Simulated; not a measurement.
## V_Cs (+1) in a 54-atom cell of Cs2CeCl6 (P-3m1)

How does the lattice of Cs2CeCl6 (P-3m1) respond to V_Cs at charge +1, and which states lie at the filling edge? The model is a cell of 54 host atoms with 1 Cs taken out.

Method: plane-wave PAW DFT, PBEsol+U (5 eV) and PBE0; relaxation and single points of a defect supercell at fixed charge in a uniform background.

This is a report of a sequence of runs, with most program output left out.

In doubt: a part-filled 4f shell, where there is one, can sit in one of many states (steps 2, 3), so energies may not be the lowest and differences between runs may mislead; derivatives with an open 4f shell can jump between states (steps 2, 3), which bears on forces and vibrations.

### Step 1. The starting structure

The cell holds 53 atoms: 11 Cs, 6 Ce and 36 Cl. Its edges and angles: a = 12.867 Å, b = 12.867 Å, c = 12.031 Å, α = 90.0°, β = 90.0°, γ = 120.0°. It derives from Cs2CeCl6 (space group P-3m1). Nearest the centre at fractional (0.667, 0.667, 0.368): Cl20 at 3.66 Å, Cl25 at 3.66 Å, Cl23 at 3.66 Å, Cl47 at 3.69 Å, Cl52 at 3.69 Å, Cl50 at 3.69 Å, Cl17 at 3.72 Å, Cl12 at 3.72 Å. The cell carries charge +1.

Structure file:

```xyz
53
Lattice="11.1430 6.4334 0.0000 -11.1430 6.4334 0.0000 0.0000 0.0000 12.0314" Properties=species:S:1:pos:R:3 pbc="T T T"
Cs   -7.4286    4.2889    1.5885
Cs    0.0000    4.2889    1.5885
Cs    7.4286    4.2889    1.5885
Cs   -3.7143    2.1445    4.4272
Cs    3.7143    2.1445    4.4272
Ce    0.0000    0.0000    0.0000
Ce   -3.7143    6.4334    0.0000
Ce    3.7143    6.4334    0.0000
Cl    0.0000    2.1776    4.5753
Cl   -3.7143    8.6110    4.5753
Cl    3.7143    8.6110    4.5753
Cl   -9.2571    5.3446    4.5753
Cl   -1.8284    5.3446    4.5753
Cl    5.6002    5.3446    4.5753
Cl   -5.6002    5.3446    4.5753
Cl    1.8284    5.3446    4.5753
Cl    9.2571    5.3446    4.5753
Cl   -3.7143    4.2558    1.4404
Cl    3.7143    4.2558    1.4404
Cl    0.0000   10.6892    1.4404
Cl   -1.8859    1.0888    1.4404
Cl   -5.6002    7.5222    1.4404
Cl    1.8284    7.5222    1.4404
Cl    1.8859    1.0888    1.4404
Cl   -1.8284    7.5222    1.4404
Cl    5.6002    7.5222    1.4404
Cs   -7.4286    4.2889    7.6042
Cs    0.0000    4.2889    7.6042
Cs    7.4286    4.2889    7.6042
Cs   -3.7143    2.1445   10.4429
Cs    3.7143    2.1445   10.4429
Cs    0.0000    8.5778   10.4429
Ce    0.0000    0.0000    6.0157
Ce   -3.7143    6.4334    6.0157
Ce    3.7143    6.4334    6.0157
Cl    0.0000    2.1776   10.5910
Cl   -3.7143    8.6110   10.5910
Cl    3.7143    8.6110   10.5910
Cl   -9.2571    5.3446   10.5910
Cl   -1.8284    5.3446   10.5910
Cl    5.6002    5.3446   10.5910
Cl   -5.6002    5.3446   10.5910
Cl    1.8284    5.3446   10.5910
Cl    9.2571    5.3446   10.5910
Cl   -3.7143    4.2558    7.4561
Cl    3.7143    4.2558    7.4561
Cl    0.0000   10.6892    7.4561
Cl   -1.8859    1.0888    7.4561
Cl   -5.6002    7.5222    7.4561
Cl    1.8284    7.5222    7.4561
Cl    1.8859    1.0888    7.4561
Cl   -1.8284    7.5222    7.4561
Cl    5.6002    7.5222    7.4561
```

Screening for the image-charge correction: ε∞ = (3.27, 3.27, 3.08), ε0 = (9.02, 9.02, 7.33), from a response run on this crystal (DFPT, PBEsol+U) at that run's own cell.

The cell's shortest repeat is 12.0 Å.

The run is spin-polarised, with the moment locked to 2 μB.

### Step 2. Relaxing the atoms, PBEsol+U (5 eV)

Random displacements of about 0.05 Å break the site symmetry at the start, so that the relaxation can reach a distorted minimum if there is one. Forces are taken at the zone centre alone. The cell holds 1 electron fewer than the neutral one, with a uniform background that keeps it neutral on the whole. The moment is locked at 2 μB to get this spin state; other moments, where tried, are runs of their own.

A first try with fixed occupations did not converge (100 cycles in all, 2 min). This run has a Fermi–Dirac width of 0.01 eV.

Input file qp1_M2.relax_smeared/input.yaml:

```yaml
crystal:
  lattice:
    - [11.14295286, 6.43338689, 0.0]
    - [-11.1429529, 6.4333868, 0.0]
    - [0.0, 0.0, 6.01569771]
  atoms:
    - { symbol: Cs, position: [0.0, 0.666667, 0.264066] }
    - { symbol: Cs, position: [0.333333, 0.333333, 0.264066] }
    - { symbol: Cs, position: [0.666667, 0.0, 0.264066] }
    - { symbol: Cs, position: [0.0, 0.333333, 0.735934] }
    - { symbol: Cs, position: [0.333333, 0.0, 0.735934] }
    - { symbol: Cs, position: [0.666667, 0.666667, 0.735934] }
    - { symbol: Ce, position: [0.0, 0.0, 0.0] }
    - { symbol: Ce, position: [0.333333, 0.666667, 0.0] }
[... 15 atom lines left out ...]
    - { symbol: Cl, position: [0.666667, 0.502577, 0.239438] }
    - { symbol: Cl, position: [0.169244, 0.0, 0.239438] }
    - { symbol: Cl, position: [0.502577, 0.666667, 0.239438] }
    - { symbol: Cl, position: [0.83591, 0.333333, 0.239438] }
  supercell: [1, 1, 2]
  defects: [{ vacancy: 5 }]
total_charge: 1
basis:
  ecutwfc: 420
  xc_grid: 2
hamiltonian:
  xc: pbesol
  hubbard:
    sites: [{ species: Ce, l: f, u_eff: 5.0 }]
    projectors: ortho-atomic
  pseudopotentials: { kind: paw, paw: { folder: soft_1 }, xc_functional: pbe }
kpoints:
  mp_grid: { grid: [1, 1, 1] }
magnetization:
  spin_polarized: true
  initial_magnetization: 2
  spin_locking: { lock_magnetization: hard }
scf:
  occupations: { method: fermi_dirac, width: 0.01 }
  max_iter: 100
output:
  forces: true
  charged_corrections:
    epsilon: [3.27, 3.27, 3.08]
    static_epsilon: [9.02, 9.02, 7.33]
    defect_position: [0.666667, 0.666667, 0.367967]
relax:
  f_tol: 0.02
  max_steps: 60
  random_displacement: { amplitude: 0.05, seed: 1804 }
checkpoint:
  write: "../qp1_M2.relax_smeared.run"
  compress: false
  write_wavefunctions: true
  write_every: 100000
```

Run with:

```
$ dft run input.yaml --threads 4 --pin off --max-ram 17899MiB --backend cpu --events-out ev --progress --plain --runs-dir out
```

Run time: 3.5 min. Hardware: 4 threads of Arm Neoverse V2, shared host; peak memory 2.9 GiB; 14 min of CPU time.

Relaxation path:

```
step  energy less that of the first step (eV)  largest force component (eV/Å)
   1                                   0.0000                          0.6620
   2                                  -0.2343                          0.2450
   3                                  -0.2901                          0.0268
   4                                  -0.2932                          0.0106
```

The atoms that moved most (Å, from the sites as typed, ahead of the random displacement, the mean shift of all atoms taken out):

```
atom      dx      dy     dz  length
Cl17  -0.073   0.057  0.005   0.093
Cl16   0.016  -0.089  0.001   0.090
Cl12   0.067   0.057  0.005   0.088
Cl11   0.083   0.029  0.004   0.088
Cl10  -0.082   0.030  0.007   0.088
Cl13  -0.014  -0.086  0.009   0.087
 Cs3   0.062  -0.034  0.038   0.081
 Cs2   0.000   0.070  0.039   0.080
```

The largest force component ends at 0.0106 eV/Å, within the tolerance of 0.02 eV/Å. The energy fell by 0.29 eV, counted from the randomly displaced start.

Neighbours of the ideal centre at the end:

```
atom  distance (Å)
Cl23         3.693
Cl25         3.696
Cl20         3.698
Cl47         3.756
Cl50         3.757
Cl52         3.766
Cl13         3.796
Cl16         3.798
Cl11         3.800
Cl10         3.801
Cl12         3.804
Cl17         3.808
```

### Step 3. Levels and charges at this geometry

Defect states can disperse in a cell of this size, so the energy is taken again at a 2×2×2 shifted mesh, on the relaxed structure. This run also reports how far each state near the gap is spread, and the spin density at the nuclei.

The sampling is now a 2×2×2 shifted mesh.

Input file qp1_M2.semi/input.yaml:

```yaml
crystal:
  checkpoint: "../qp1_M2.relax_smeared.run"
  host: checkpoint
total_charge: 1
basis:
  ecutwfc: 420
  xc_grid: 2
hamiltonian:
  xc: pbesol
  hubbard:
    sites: [{ species: Ce, l: f, u_eff: 5.0 }]
    projectors: ortho-atomic
  pseudopotentials: { kind: paw, paw: { folder: soft_1 }, xc_functional: pbe }
kpoints:
  mp_grid: { grid: [2, 2, 2], shift: [0.5, 0.5, 0.5] }
magnetization:
  spin_polarized: true
  initial_magnetization: 2
  spin_locking: { lock_magnetization: hard }
scf:
  occupations: { method: fermi_dirac, width: 0.01 }
  max_iter: 100
output:
  forces: true
  charged_corrections:
    epsilon: [3.27, 3.27, 3.08]
    static_epsilon: [9.02, 9.02, 7.33]
    defect_position: [0.666667, 0.666667, 0.367967]
  eigenvalues: true
  eigenstates: { localisation: true }
  populations: true
  efg: {}
  write_density: true
  write_potential: true
  volumetric_format: npy
checkpoint:
  read: "../qp1_M2.relax_smeared.run"
  write: "../qp1_M2.semi.run"
  compress: false
  write_wavefunctions: false
  write_every: 100000
```

Run time: 6.9 min. Hardware: 4 threads; peak memory 9 GiB; 26 min of CPU time.

Under PBEsol+U (5 eV) at a 2×2×2 shifted mesh the largest force component on this structure is 0.03 eV/Å.

From eigenstates.tsv, first k-point; energies on the run's zero. The participation number counts the atoms that a state is spread over, of 53; bands count from 0.

```
spin  band  energy (eV)  occupation  participation  largest share on  share
down   205        1.942        1.00           33.7              Cl20   0.05
down   206        1.953        0.99           32.6              Cl46   0.04
down   207        1.971        0.97           24.7              Cl25   0.08
down   208        1.973        0.96           27.4              Cl20   0.08
down   209        1.985        0.88           32.1              Cl51   0.05
down   210        2.011        0.36           23.7              Cl50   0.09
down   211        2.015        0.28           25.7              Cl47   0.10
down   212        4.028        0.00            3.7              Ce34   0.32
down   213        4.038        0.00            3.6              Ce33   0.32
down   214        4.048        0.00            3.8              Ce33   0.43
down   215        4.061        0.00            4.0              Ce33   0.37
  up   206        1.892        1.00           27.2              Cl46   0.06
  up   207        1.903        1.00           29.4              Cl52   0.07
  up   208        1.904        1.00           31.8              Cl47   0.07
  up   209        1.926        1.00           28.8              Cl44   0.05
  up   210        1.936        1.00           30.1              Cl25   0.06
  up   211        1.938        1.00           33.5              Cl20   0.05
  up   212        4.071        0.00            3.7              Ce35   0.32
  up   213        4.077        0.00            3.6              Ce33   0.35
  up   214        4.087        0.00            4.5              Ce33   0.38
  up   215        4.100        0.00            4.2              Ce33   0.40
  up   216        4.100        0.00            3.7              Ce34   0.39
```

Valence electrons by atom (Löwdin), nearest atoms first, with the excess over far atoms of the same element, which can also hold differences between inequivalent host sites (the log counts sites from 0):

```
atom  distance from the centre (Å)  electrons  excess
Cl23                          3.69      7.254  -0.042
Cl25                          3.70      7.255  -0.041
Cl20                          3.70      7.253  -0.042
Cl47                          3.76      7.250  -0.046
Cl50                          3.76      7.252  -0.044
Cl52                          3.77      7.250  -0.046
Cl13                          3.80      7.264  -0.031
Cl16                          3.80      7.264  -0.031
```

The largest moments in the atoms' spheres: Cl52 0.08, Cl47 0.08, Cl50 0.08, Cl10 0.06, Cl11 0.06, Cl17 0.06 μB.

Contact couplings A = (2/3) μ0 ge μB gN μN ρs / (2S h), for each element's most abundant magnetic isotope:

```
atom  isotope  distance from the centre (Å)  contact spin density (e/Å³)  A (MHz)
 Cs5    133Cs                          7.43                      -0.0347     -1.5
 Cs4    133Cs                          7.43                      -0.0346     -1.5
Cs29    133Cs                          5.33                      -0.0322     -1.4
Cs28    133Cs                          5.32                      -0.0321     -1.4
Cs27    133Cs                          5.32                      -0.0320     -1.4
Cs32    133Cs                          6.00                      -0.0299     -1.3
Cl47     35Cl                          3.76                       0.0345      1.1
 Cs2    133Cs                          5.06                      -0.0255     -1.1
 Cs3    133Cs                          5.07                      -0.0255     -1.1
 Cs1    133Cs                          5.07                      -0.0254     -1.1
```

Spin density in the ac plane at fractional y = 0.667, through the centre, with atoms of Cs and Ce and Cl within 0.45 Å of it.

Ten even steps from '0' (-2.09 × 1e-2 e/Å³) to '9' (4.73 × 1e-2 e/Å³), each cell a mean:
```
333333333221122233333333333333333333
333345433222223333333333333333333333
333344333333333333333333333333333333
333333454333333333333333333333333333
333333333333333333333333333333333333
333333333333333333333333333333333333
333333333333333334333333333333333333
333333333333333468533333333333333333
333333333333333477444333333333333333
333333333332223334796333333333333333
333333333222222234664333333333333333
333333332220012233333333333333333333
333333333221012223333333333333333333
333356533222222233333333333333333333
333345443332223333333333333333333333
333333564333333333333333333333333333
333333443333333333333333333333333333
333333333333333333333333333333333333
333333333333333333333333333333333333
333333333333333344433333333333333333
333333333333333345433333333333333333
333333333332233333454333333333333333
333333333222222233443333333333333333
333333333221122233333333333333333333
```
Columns run along a (12.9 Å), rows up along c (12.0 Å). Atoms in or near the plane, at fractional coordinates: Cs at (0.00, 0.14), Ce at (0.33, 0.00), Cl at (0.17, 0.38), Cl at (0.50, 0.12), Cs at (0.00, 0.63), Cs at (0.67, 0.87), Ce at (0.34, 0.50), Cl at (0.16, 0.88), Cl at (0.50, 0.63).

Valence density in the ac plane at fractional y = 0.667, through the centre, with atoms of Cs and Ce and Cl within 0.45 Å of it. It is the smooth field of the valence electrons, not physical close to the nuclei.

Values in e/Å³, 13 rows by 16 columns, each cell a mean:
```
0.0 0.2 0.8 0.6 1.0 1.8 0.8 0.1 0.0 0.2 0.6 0.5 0.1 0.0 0.0 0.0
0.0 0.6 1.4 1.3 0.2 0.2 0.1 0.0 0.0 0.6 0.5 0.8 0.2 0.0 0.0 0.0
0.0 0.2 0.7 0.4 0.1 0.0 0.0 0.0 0.0 0.3 0.8 0.6 0.1 0.0 0.0 0.0
0.5 0.1 0.0 0.0 0.0 0.0 0.0 0.3 0.3 0.1 0.1 0.1 0.0 0.0 0.1 0.4
0.6 0.5 0.0 0.0 0.1 0.1 0.2 1.3 1.3 0.4 0.0 0.0 0.0 0.0 0.3 0.8
0.8 0.3 0.0 0.1 0.5 1.2 0.7 0.9 1.0 0.2 0.0 0.0 0.0 0.0 0.2 0.8
0.1 0.1 0.2 0.2 1.3 2.1 1.3 0.2 0.1 0.0 0.0 0.0 0.0 0.0 0.0 0.1
0.0 0.4 1.3 1.2 0.5 0.9 0.4 0.0 0.0 0.0 0.0 0.0 0.0 0.0 0.0 0.0
0.0 0.4 1.2 1.0 0.1 0.0 0.0 0.0 0.0 0.0 0.0 0.0 0.0 0.0 0.0 0.0
0.1 0.1 0.1 0.1 0.0 0.0 0.0 0.0 0.0 0.0 0.0 0.0 0.0 0.0 0.0 0.1
0.8 0.3 0.0 0.0 0.0 0.0 0.1 0.7 0.8 0.2 0.0 0.0 0.0 0.0 0.3 0.8
0.8 0.4 0.0 0.0 0.2 0.3 0.4 1.3 1.4 0.4 0.0 0.0 0.0 0.0 0.3 0.8
0.3 0.1 0.1 0.1 1.2 2.0 1.1 0.5 0.5 0.1 0.0 0.0 0.0 0.0 0.1 0.3
```
Columns run along a (12.9 Å), rows up along c (12.0 Å). Atoms in or near the plane, at fractional coordinates: Cs at (0.00, 0.14), Ce at (0.33, 0.00), Cl at (0.17, 0.38), Cl at (0.50, 0.12), Cs at (0.00, 0.63), Cs at (0.67, 0.87), Ce at (0.34, 0.50), Cl at (0.16, 0.88), Cl at (0.50, 0.63).

Electrostatic potential energy in the ac plane at fractional y = 0.667, through the centre, with atoms of Cs and Ce and Cl within 0.45 Å of it. With pseudopotentials it is smooth inside the atoms' cores, unlike the true potential.

Ten even steps from '0' (-36 eV) to '9' (10 eV), each cell a mean:
```
999998887410002689999887778999999999
999852247742235889998753346899999999
999710005887778999998533334689999999
999830027999999999998533334789999999
999986689999999999998754446899999999
899999999999999999999987788999999998
668899999999999999899999999999999876
335799999999999963248999999999998643
334689999998889720005999999999998533
334789999876667730016999999999998633
457899998631114776579999999999999865
889999997400001589999999999999999988
999998887510001589999999999999999999
999862137752235789999999999999999999
999720004887778899999999999999999999
999840026999999999999999999999999999
999987679999999999999999999999999999
899999999999999999999999999999999998
568899999999999999999999999999999865
335899999999999975458999999999998633
334789999998889830005999999999997433
335799999876667720005999999999998533
567899998621014775458999999999999865
889999987400002688999999999999999988
```
Columns run along a (12.9 Å; values clipped at the 3rd and 97th percentile), rows up along c (12.0 Å). Atoms in or near the plane, at fractional coordinates: Cs at (0.00, 0.14), Ce at (0.33, 0.00), Cl at (0.17, 0.38), Cl at (0.50, 0.12), Cs at (0.00, 0.63), Cs at (0.67, 0.87), Ce at (0.34, 0.50), Cl at (0.16, 0.88), Cl at (0.50, 0.63).

(Continued in part 2 of 2.)

[Logs are printed without paths, hosts, clocks, repeated set-up lines and the standing remarks that a program may print on its own settings, such as how far it seeks lower states.]

[Hosts, paths, dates, database ids (printed as entryN), source tags and the programs' standing remarks are cut or masked in the printed files.]

[A defect's name tells the site on which it was built; relaxed atoms can leave that site.]

[For some hosts the program warned that the k-mesh of the response run may be too coarse for force constants and the static dielectric constant; such warnings are not shown here.]
